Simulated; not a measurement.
# H_O in TiO2 (Pbcn), charge +2, part 2 of 2

How does the lattice of TiO2 (Pbcn) respond to H_O at charge +2, and which states lie at the filling edge? The model is a cell of 96 host atoms with 1 O taken out and 1 H put in.

Plane-wave PAW DFT, r2SCAN; relaxation and single points of a defect supercell at fixed charge in a uniform background.

So far: The structure; Relaxation, r2SCAN.

### 2. Relaxation, r2SCAN (continued)

Level of this step: plane-wave PAW DFT, r2SCAN; relaxation of all atoms of a defect supercell at fixed charge in a uniform background; PAW set soft_1.

Step by step:

| step | energy less that of the first step (eV) | largest force component (eV/Å) |
| --- | --- | --- |
| 1 | 0.0000 | 2.4320 |
| 2 | -1.7226 | 0.8027 |
| 3 | -2.0363 | 0.7745 |
| 4 | -2.1884 | 0.3063 |
| 5 | -1.9214 | 1.2166 |
| 6 | -2.2895 | 0.1767 |
| 7 | -2.3181 | 0.2161 |
| 8 | -2.3382 | 0.1571 |
| 9 | -2.3557 | 0.1026 |
| 10 | -2.3644 | 0.0774 |
| 11 | -2.3676 | 0.0547 |
| 12 | -2.3696 | 0.0569 |
| 13 | -2.3712 | 0.0478 |
| 14 | -2.3736 | 0.0546 |
| 15 | -2.3751 | 0.0444 |
| 16 | -2.3771 | 0.0239 |
| 17 | -2.3775 | 0.0166 |

Relaxation step 5 was tried and not accepted.

The atoms that moved most (Å, from the sites as typed, ahead of the random displacement, the mean shift of all atoms taken out):

| atom | dx | dy | dz | length |
| --- | --- | --- | --- | --- |
| Ti39 | -0.151 | 0.154 | 0.055 | 0.223 |
| Ti16 | 0.135 | -0.125 | 0.063 | 0.194 |
| Ti63 | -0.069 | -0.008 | -0.087 | 0.112 |
| O72 | 0.083 | -0.012 | -0.066 | 0.106 |
| Ti76 | 0.065 | 0.002 | -0.082 | 0.105 |
| Ti37 | 0.072 | -0.027 | 0.042 | 0.088 |
| Ti38 | -0.059 | 0.044 | -0.033 | 0.081 |
| Ti62 | 0.049 | -0.027 | 0.043 | 0.071 |

The largest force component ends at 0.0166 eV/Å, within the tolerance of 0.02 eV/Å. The energy fell by 2.38 eV, counted from the randomly displaced start.

Neighbours of H47 at the end:

| atom | distance (Å) |
| --- | --- |
| Ti76 | 2.034 |
| Ti39 | 2.086 |
| Ti62 | 2.175 |
| O54 | 2.534 |
| O94 | 2.607 |
| O41 | 2.717 |
| O7 | 2.751 |
| O19 | 2.762 |
| O17 | 2.763 |
| O84 | 2.767 |
| O36 | 2.789 |
| O33 | 2.817 |

### 3. Single point on the relaxed structure

The relaxed structure is kept and the sampling changed to a 2×2×2 shifted mesh. This run also reports how far each state near the gap is spread, and the spin density at the nuclei.

The sampling is now a 2×2×2 shifted mesh.

The input, qp2_M1.point/input.yaml:

```yaml
crystal:
  checkpoint: "../qp2_M1.relax.run"
  host: checkpoint
total_charge: 2
basis:
  ecutwfc: 500
  xc_grid: 2
hamiltonian:
  xc: r2scan
  pseudopotentials: { kind: paw, paw: { folder: soft_1 } }
kpoints:
  mp_grid: { grid: [2, 2, 2], shift: [0.5, 0.5, 0.5] }
magnetization:
  spin_polarized: true
  initial_magnetization: 1
  spin_locking: { lock_magnetization: hard }
scf:
  occupations: { method: fermi_dirac, width: 0.01 }
  max_iter: 80
output:
  forces: true
  eigenvalues: true
  charged_corrections:
    epsilon: [8.12, 6.56, 7.66]
    static_epsilon: [96.87, 32.6, 88.33]
    defect_position: [0.385565, 0.559081, 0.540417]
  eigenstates: { localisation: true }
  populations: true
  efg: {}
  band_densities: [{ bands: [v1, v1] }, { bands: [c1, c1] }]
  write_density: true
  write_potential: true
  volumetric_format: npy
  elf: true
checkpoint:
  read: "../qp2_M1.relax.run"
  write: "../qp2_M1.point.run"
  compress: false
  write_wavefunctions: false
  write_every: 100000
```

On the command line:

```
$ dft run input.yaml --threads 4 --pin off --max-ram 15073MiB --backend cpu --events-out ev --progress --plain --runs-dir out
```

Numbers of over 12 decimals in the logs are rounded to 6 here.

The program printed:

```text
[...]
crystal.checkpoint: the structure is that of <dir>, a `relax` run, at its step 17: its result, under r2scan at a charge of 2 e; 96 atoms read, 0 with a starting moment; crystal.structure_sha256 for this input is
[...]
Crystal: 96 atoms, lattice volume = 981.528 Å³
Basis set: ecut = 500 eV, 24899 PW (Γ), exchange–correlation on 144×162×144 points (8 copies of the dense FFT grid, shifted against one another)
Bands: 477, of which v1, the nominal top of the filled ones, is band 381 counted from 1 (380 counted from 0)
Symmetry: 1 space group operations
[...]
k-points: 4 of 8 (time reversal used)
[...]
Stability of the state it starts from, as read at its close in the collinear treatment: not read, because the mixer in use, unlike msr1, does not test its closes by its own steps (another_mixer); its run was given moments
Starting moments: Σ|m| = 1 μB on 96 of 96 sites; this step starts from the density that it was given
[...]
SCF iter   9: F=-116147.053628 eV  HF=-116147.053628 eV  |F-HF|=3.16e-9  |Δ(HF+E_count)|=   1.22e-8  Δρ=8.30e-7 (↑7.13e-7 ↓8.30e-7)  dr2=1.36e-8  dr2_τ=2.12e-10  dr2_m=2.24e-10  M=1.000 μB ∫|m|=1.254 μB  ethr=7.17e-12  ⟨swp⟩=6.5  Hψ=16776  notcnv=0
SCF 1 converged in 9 iterations: F = -116147.053628 eV  dr2 = 1.36e-8
[...]
this state was not tested for a lower state beside it, because the mixer in use, unlike msr1, does not test its closes by its own steps (another_mixer; see scf.mixing.algorithm and scf.lower_state_search)
SCF converged after 9 iterations
Magnetization: 1.0000 μB (381.0000 up, 380.0000 down)
Absolute magnetization: 1.2556 μB (∫|ρ↑−ρ↓|, with the PAW one-centre terms)
[...]
Per-site moments (μB) at R_I (Å): [(-0.000168483, 0.766498), (-0.000456531, 0.766154), (-0.000559174, 0.773090), [... 93 left out ...]
Free energy (F): -116147.053628 eV
[...]
Internal energy: -116147.053628 eV  (E = F + TS)
E sigma→0 (E₀):  -116147.053628 eV
Fermi energy:    8.767088 (↑ 10.026162, ↓ 8.765235) eV
[...]
--- Forces (eV/Å), atoms counted from 1 ---
  atom   1  Ti    -0.00537224    -0.01145103    -0.01391098
  atom   2  Ti     0.00119786    -0.01228530    -0.00661860
  [... 4 atoms left out ...]
  atom   7  O     -0.00275441     0.00213096     0.01725307
  [... 9 atoms left out ...]
  atom  17  O     -0.01538536     0.01165518    -0.00640065
  [... 1 atom left out ...]
  atom  19  O     -0.00157021     0.00931323     0.00071689
  [... 19 atoms left out ...]
  atom  39  Ti     0.00398597    -0.02000751    -0.00410603
  [... 1 atom left out ...]
  atom  41  O     -0.00599712     0.01335854    -0.00738453
  [... 5 atoms left out ...]
  atom  47  H     -0.01005976     0.00234834    -0.00680147
  [... 6 atoms left out ...]
  atom  54  O      0.00499342     0.00338621    -0.00326072
  [... 7 atoms left out ...]
  atom  62  Ti     0.01291627    -0.01755976    -0.00416347
  [... 13 atoms left out ...]
  atom  76  Ti    -0.00463926     0.00329981     0.01199652
  [... 17 atoms left out ...]
  atom  94  O      0.00134632    -0.00164794    -0.00275713
  [... 2 atoms left out ...]
  max |Σ_I F_I| component: 3.52e-3 eV/Å
--- PAW observables at the nuclei: V_zz in 10²¹ V/m², potentials from the cell's mean, atoms counted from 1 ---
  [... 12 lines on atoms farther from the defect left out ...]
  atom   7  O  V_zz =    -3.327879   η = 0.2996   by run symmetry: allowed
            electrostatic potential = -624.985263 V   contact ρ = 2156.153425 e/Å³   contact ρ_s (e/Å³): all electrons -0.000009, valence +0.000381
  [... 18 lines on atoms farther from the defect left out ...]
  atom  17  O  V_zz =    -3.044970   η = 0.6813   by run symmetry: allowed
[...]
atom  19  O  V_zz =    -2.888089   η = 0.4940   by run symmetry: allowed
[...]
atom  39  Ti V_zz =    +6.358734   η = 0.3338   by run symmetry: allowed
[...]
atom  41  O  V_zz =    -2.428772   η = 0.7447   by run symmetry: allowed
[...]
atom  47  H  V_zz =    -0.468312   η = 0.7555   by run symmetry: allowed
[...]
atom  54  O  V_zz =    -3.515903   η = 0.6705   by run symmetry: allowed
[...]
atom  62  Ti V_zz =    +4.610217   η = 0.1234   by run symmetry: allowed
[...]
atom  76  Ti V_zz =    +4.271670   η = 0.8867   by run symmetry: allowed
[...]
atom  94  O  V_zz =    -2.920368   η = 0.5331   by run symmetry: allowed
[...]
F Makov-Payne    = n/a  (the rows are of the electrons' constant alone; dft place-levels tells what screens the charge)
[...]
--- Band table (eV; the first three rows and the last of 8) ---
[...]
[... further k-points left out ...]
--- Löwdin populations: 96 sites ---
  site symbol       q [e]    m [muB]
     0     Ti     10.4928    -0.0004
     1     Ti     10.4860    -0.0008
  [... 4 atoms left out ...]
     6      O      6.7003     0.0002
  [... 9 atoms left out ...]
    16      O      6.7037     0.0050
  [... 1 atom left out ...]
    18      O      6.6966     0.0014
  [... 19 atoms left out ...]
    38     Ti     10.5235    -0.0005
  [... 1 atom left out ...]
    40      O      6.7003     0.0013
  [... 5 atoms left out ...]
    46      H      1.3853     0.0005
  [... 6 atoms left out ...]
    53      O      6.7067     0.0007
  [... 7 atoms left out ...]
    61     Ti     10.5281    -0.0014
  [... 13 atoms left out ...]
    75     Ti     10.5340    -0.0001
  [... 17 atoms left out ...]
    93      O      6.7040     0.0004
  [... 2 atoms left out ...]
  spilling = 0.003152 (of n_electrons = 761.000000)
--- Band densities, each state counted as filled ---
  window                                       electrons  max residual (eV)  cut levels
  bands: [v1, v1]                    1.000000 + 1.000000             3.3e-4           0
  bands: [c1, c1]                    1.000000 + 1.000000             7.1e-5           0
```

The job ended after 11 min (4 threads of Arm Neoverse V2, shared host; peak memory 11 GiB; 43 min of CPU time).

Under r2SCAN at a 2×2×2 shifted mesh the largest force component on this structure is 0.02 eV/Å.

States next to the filling edge at the first k-point, on the run's own zero (eigenstates.tsv). The participation number counts the atoms that a state is spread over, of 96; bands count from 0.

| spin | band | energy (eV) | occupation | participation | largest share on | share |
| --- | --- | --- | --- | --- | --- | --- |
| down | 374 | 8.238 | 1.00 | 42.8 | O77 | 0.05 |
| down | 375 | 8.244 | 1.00 | 47.5 | O12 | 0.04 |
| down | 376 | 8.279 | 1.00 | 35.6 | O35 | 0.08 |
| down | 377 | 8.297 | 1.00 | 35.2 | O30 | 0.08 |
| down | 378 | 8.357 | 1.00 | 49.9 | O6 | 0.05 |
| down | 379 | 8.424 | 1.00 | 12.7 | H47 | 0.24 |
| down | 380 | 9.079 | 0.00 | 2.9 | O69 | 0.57 |
| down | 381 | 11.608 | 0.00 | 30.8 | Ti39 | 0.10 |
| down | 382 | 11.636 | 0.00 | 29.5 | Ti39 | 0.09 |
| down | 383 | 11.649 | 0.00 | 41.0 | Ti16 | 0.05 |
| down | 384 | 11.663 | 0.00 | 35.3 | Ti75 | 0.06 |
| up | 375 | 8.233 | 1.00 | 49.2 | O90 | 0.05 |
| up | 376 | 8.236 | 1.00 | 48.3 | O33 | 0.05 |
| up | 377 | 8.270 | 1.00 | 42.6 | O35 | 0.06 |
| up | 378 | 8.282 | 1.00 | 36.3 | O30 | 0.08 |
| up | 379 | 8.350 | 1.00 | 51.1 | O6 | 0.04 |
| up | 380 | 8.417 | 1.00 | 12.3 | H47 | 0.25 |
| up | 381 | 11.607 | 0.00 | 30.2 | Ti39 | 0.11 |
| up | 382 | 11.635 | 0.00 | 28.9 | Ti39 | 0.08 |
| up | 383 | 11.649 | 0.00 | 41.0 | Ti64 | 0.05 |
| up | 384 | 11.665 | 0.00 | 36.5 | Ti75 | 0.06 |
| up | 385 | 11.683 | 0.00 | 37.1 | Ti52 | 0.06 |

Under r2SCAN at the first k-point of a 2×2×2 shifted mesh, the highest filled state is spin down, spread over 13 of 96 atoms, and the lowest empty one, 0.66 eV above it, is spin down, spread over 3 of 96 atoms.

Löwdin populations of the atoms near the centre, and their excess over far atoms of the same element, which can also hold differences between inequivalent host sites (the log counts sites from 0):

| atom | distance from the centre (Å) | electrons | excess |
| --- | --- | --- | --- |
| H47 | 0.03 | 1.385 | - |
| Ti76 | 2.06 | 10.534 | 0.048 |
| Ti39 | 2.08 | 10.523 | 0.037 |
| Ti62 | 2.16 | 10.528 | 0.042 |
| O54 | 2.54 | 6.707 | 0.018 |
| O94 | 2.61 | 6.704 | 0.016 |
| O41 | 2.73 | 6.700 | 0.012 |
| O19 | 2.74 | 6.697 | 0.008 |

The largest moments in the atoms' spheres: O69 0.64, O72 0.14, O22 0.03, O20 0.02, O67 0.02, O65 0.02 μB.

Contact couplings A = (2/3) μ0 ge μB gN μN ρs / (2S h), for each element's most abundant magnetic isotope:

| atom | isotope | distance from the centre (Å) | contact spin density (e/Å³) | A (MHz) |
| --- | --- | --- | --- | --- |
| O69 | 17O | 6.45 | 0.754 | -67.8 |
| O72 | 17O | 6.20 | 0.233 | -20.9 |
| Ti16 | 47Ti | 7.13 | -0.109 | 4.1 |
| O65 | 17O | 5.15 | 0.0426 | -3.8 |
| Ti63 | 47Ti | 5.51 | -0.0887 | 3.3 |
| O20 | 17O | 3.98 | 0.0357 | -3.2 |
| Ti61 | 47Ti | 5.27 | -0.0830 | 3.1 |
| O22 | 17O | 6.26 | 0.0336 | -3.0 |
| O91 | 17O | 6.65 | 0.0264 | -2.4 |
| O67 | 17O | 5.32 | 0.0239 | -2.1 |

Spin density in the ac plane at fractional y = 0.559, through the centre, with atoms of Ti and O and H within 0.45 Å of it.

Values in units of 1e-4 e/Å³, 13 rows by 16 columns, each cell a mean:
```
-1.0 -0.2  0.0  0.0  0.0  0.0 -0.1 -0.1 -0.5 -0.4 -0.2 -0.1 -0.1  0.0  0.1 -0.6
-2.9 -0.5 -0.1  0.0  0.0  0.0 -0.1 -0.7 -1.2 -0.6 -0.2 -0.1 -0.1 -0.1 -0.8 -2.7
-0.4  0.0 -0.1  0.0  0.0  0.0 -0.1 -0.2 -0.3 -0.1  0.1  0.0  0.0  1.6  2.3 -0.2
 0.4  6.1  4.1  0.2 -0.1  0.0  0.0  0.0  0.2  2.7  1.9  0.1 -0.1  0.6  1.4  0.4
 0.2  1.3  0.4 -0.1 -0.1  0.2  0.3  0.1  0.2  1.5  0.4 -0.1 -0.2 -0.1  0.0 -0.1
 0.0  0.0 -0.1 -0.1  0.3  1.9  4.0  0.8  0.0  0.0  0.0  0.0  0.4  6.1  6.7  0.3
 0.1  0.1  0.1  0.0  0.2  1.2  2.4  0.6 -0.1  0.0  0.0  0.0  0.1  1.0  3.9  1.3
-0.3 -0.1  0.0  0.0  0.0  0.1  0.1 -0.2 -0.3 -0.1  0.0  0.0  0.0 -0.1 -0.1 -0.1
-0.1 -0.1  0.0  0.0  0.0  0.0 -0.1 -0.3 -0.3 -0.1  0.0  0.0  0.0  0.0 -0.1 -0.1
 0.1  1.5  0.6  0.1  0.0  0.0  0.0  0.0  0.1  0.8  0.7  0.1  0.0  0.0  0.0 -0.1
 0.1  1.4  1.7  0.3  0.0  0.0  0.0  0.0  0.1  1.4  2.2  0.2  0.0  0.0  0.0  0.0
 0.0  0.0  0.1  0.0 -0.1  0.0  0.2  0.0  0.0  0.0  0.1  0.0 -0.1  0.2  1.2  0.3
-0.1  0.0  0.1  0.0 -0.1  0.4  1.0  0.3  0.0 -0.1 -0.1  0.0  0.1  1.6  3.6  0.5
```
Columns run along a (9.1 Å), rows up along c (9.8 Å). Atoms in or near the plane, at fractional coordinates: Ti at (0.00, 0.37), O at (0.11, 0.21), O at (0.38, 0.04), Ti at (0.00, 0.88), O at (0.11, 0.71), H at (0.39, 0.54), Ti at (0.51, 0.37), O at (0.62, 0.21), O at (0.89, 0.04), Ti at (0.50, 0.88), O at (0.61, 0.71), O at (0.88, 0.54).

ELF of down spins in the ac plane at fractional y = 0.559, through the centre, with atoms of Ti and O and H within 0.45 Å of it. It is the smooth field of the valence electrons, not physical close to the nuclei.

Ten even steps from '0' (0.10 × 1e-1) to '9' (9.98 × 1e-1), each cell a mean:
```
1000000477631000000157752
6410000022146520000013225
7720000000277740000000047
7510000000267630000000047
3235520000023224530000003
2677750000001477762000000
5755772000003774774000000
4766761000003776772000000
1577630035411477730024541
1123200389971123200157775
2000000699994000000476477
1000000699983000000477676
1000000278731000000257752
6410000012135520000013225
7620000000167751000000057
7510000000167751000000047
3245520000024434530000013
2677751000000367773000000
5755771000002774684000000
4776751000001676773000000
1577510035530367740024541
1123100377773013200157775
2000001675575000000476477
2000001686674000000477676
```
Columns run along a (9.1 Å), rows up along c (9.8 Å). Atoms in or near the plane, at fractional coordinates: Ti at (0.00, 0.37), O at (0.11, 0.21), O at (0.38, 0.04), Ti at (0.00, 0.88), O at (0.11, 0.71), H at (0.39, 0.54), Ti at (0.51, 0.37), O at (0.62, 0.21), O at (0.89, 0.04), Ti at (0.50, 0.88), O at (0.61, 0.71), O at (0.88, 0.54).

ELF in the ac plane at fractional y = 0.559, through the centre, with atoms of Ti and O and H within 0.45 Å of it. It is the smooth field of the valence electrons, not physical close to the nuclei.

Ten even steps from '0' (0.10 × 1e-1) to '9' (9.98 × 1e-1), each cell a mean:
```
1000000477631000000157752
6410000022146520000013225
7720000000277740000000047
7510000000267630000000047
3235520000023224530000003
2677750000001477762000000
5755772000003774774000000
4766761000003776772000000
1577630035411477730024541
1123200389971123200157775
2000000699994000000476477
1000000699983000000477676
1000000278731000000257752
6410000012135520000013225
7620000000167751000000057
7510000000167751000000047
3245520000024434530000013
2677751000000367773000000
5755771000002774684000000
4776751000001676773000000
1577510035530367740024541
1123100377773013200157775
2000001675575000000476477
2000001686674000000477676
```
Columns run along a (9.1 Å), rows up along c (9.8 Å). Atoms in or near the plane, at fractional coordinates: Ti at (0.00, 0.37), O at (0.11, 0.21), O at (0.38, 0.04), Ti at (0.00, 0.88), O at (0.11, 0.71), H at (0.39, 0.54), Ti at (0.51, 0.37), O at (0.62, 0.21), O at (0.89, 0.04), Ti at (0.50, 0.88), O at (0.61, 0.71), O at (0.88, 0.54).

From the caveats of place-levels on the r2SCAN run of this state at a 2×2×2 shifted mesh, each cut to its opening words:

- charge +2 (1 μB): it parts from the run at its places by a charge that spreads by about 2.7 Å along one vector (1.9 Å or more is wide), by its potential at epsilon [8.12, 6.56, [...]
- charge +2 (1 μB): its alignment with the host at atomic sites is doubtful: the mean over the far sites moves by +0.0876 eV from their farther parts to their nearer, more than [...]
- charge +2 (1 μB): its moments differ from the host's by 1.0 Bohr magnetons in all (their sizes sum to 1.0), and by over 0.25 at 1 of the sites, 1 far from the defect: check that [...]
- charge +2 (1 μB): its displacements don't fall off away from the defect: farther atoms stand 0.05 Å off the host's places
- charge +2 (1 μB): flagged: stability check not made

### 4. Summary of results

```json
{"charge": "+2", "total moment": "1.00 μB, locked in the input", "energy gained in the first finished relaxation of this state as set up": "2.38 eV, from the randomly displaced start", "largest displacement from the ideal sites": "0.22 Å", "neighbours of H47": "Ti 2.03, Ti 2.09, Ti 2.18, O 2.53, O 2.61, O 2.72, O 2.75, O 2.76, O 2.76, O 2.77 Å", "move of H47 off its site": "0.03 Å", "highest filled state at the first k-point": "spin down, spread over 13 of 96 atoms", "lowest empty state at the first k-point": "0.66 eV above it, spin down, spread over 3 of 96 atoms", "largest moment in an atom's sphere": "0.64 μB on O69", "largest contact hyperfine coupling": "-68 MHz (17O, O69)"}
```

What this shows: At charge +2 the cell relaxes by 2.38 eV from its start (a figure that depends in part on that start) in its first finished relaxation; after the last one (r2SCAN) atoms stand up to 0.22 Å from the ideal sites; at the first k-point the highest filled state is spread over 13 of 96 atoms and the lowest empty one lies 0.66 eV above it. place-levels (r2SCAN) holds charge +2 at 1 μB, and puts (+2/+1) at 0.01 eV above the valence top, with a gap of 3.05 eV. The energy fell by 2.377 eV from the randomly displaced start; against the sites as typed, Ti39 ends farthest off, by 0.22 Å, once the mean shift is taken out. Against a neutral run at the same places, place-levels reads the difference in charge as wide (2.74 Å where it is widest against the cell, wide from 1.91 Å); the carrier so read can be that of either run. What this leaves open: r2SCAN makes the gap too small and tends to spread out bound carriers.

[Logs are printed without paths, hosts, clocks, repeated set-up lines and the standing remarks that a program may print on its own settings, such as how far it seeks lower states.]

[Hosts, paths, dates, database ids (printed as entryN), source tags and the programs' standing remarks are cut or masked in the printed files.]

[A defect's name tells the site on which it was built; relaxed atoms can leave that site.]

[For some hosts the program warned that the k-mesh of the response run may be too coarse for force constants and the static dielectric constant; such warnings are not shown here.]
